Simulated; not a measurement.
Computed results, one entry a study.

```json
{"subject": "Bands by layer and vacuum level of bilayer H-MoS2", "lattice_ang": [[3.1517, -0.0, -0.0], [-1.5759, 2.7295, 0.0], [-0.0, 0.0, 24.2923]], "atoms": [["S", 0.3333, 0.6667, 0.6897], ["Mo", 0.6667, 0.3333, 0.6251], ["S", 0.3333, 0.6667, 0.5606], ["S", 0.6667, 0.3333, 0.4394], ["Mo", 0.3333, 0.6667, 0.3749], ["S", 0.6667, 0.3333, 0.3103]], "method": "DFT, PBE, plane-wave PAW, default files, scalar-relativistic", "program": "unnamed code", "settings_of_one_run": "cutoff 420 eV, 12×12×1 k-mesh, Fermi-Dirac occupations, smearing width 0.02 eV, photon energies (21.2, 60, 100, 1486.7, 9251.7) eV, gaussian fwhm 0.1 eV, lorentzian fwhm at zero 0.2 eV, sample temperature 300 K, light unpolarised, analyser angle 54.7 deg from the beam (unpolarised) or the polarisation (linear), emission gaussian fwhm 0.3 eV, emission angle 45 deg from the normal, DOS method Gaussian, spectral half width 0.08 eV, supercell matrix ([1, 0, 0], [0, 1, 0], [0, 0, 1]), paw", "cost": "4 runs, 97 s in all on 2 threads of Intel Xeon Platinum 8175M at 2.50GHz (Skylake/Cascade Lake), shared host (the runs of this entry)", "notes": "The program’s warnings: gradients without spin orbit. The affinity uses the Kohn–Sham gap, which is too small, so the true affinity is lower and the true ionisation potential usually higher.", "results": {"ionisation_potential": "5.44 eV", "electron_affinity_kohn_sham": "4.21 eV"}}
```

[Logs are printed without paths, hosts, clocks, repeated set-up lines and the standing remarks that a program may print on its own settings, such as how far it seeks lower states.]

[Hosts, paths, dates, database ids (printed as entryN), source tags and the programs' standing remarks are cut or masked in the printed files.]

[Maps of the electrostatic potential energy from the program leave out the sawtooth potential of an applied field or a dipole correction, so their vacuum need not be flat; work functions include it.]
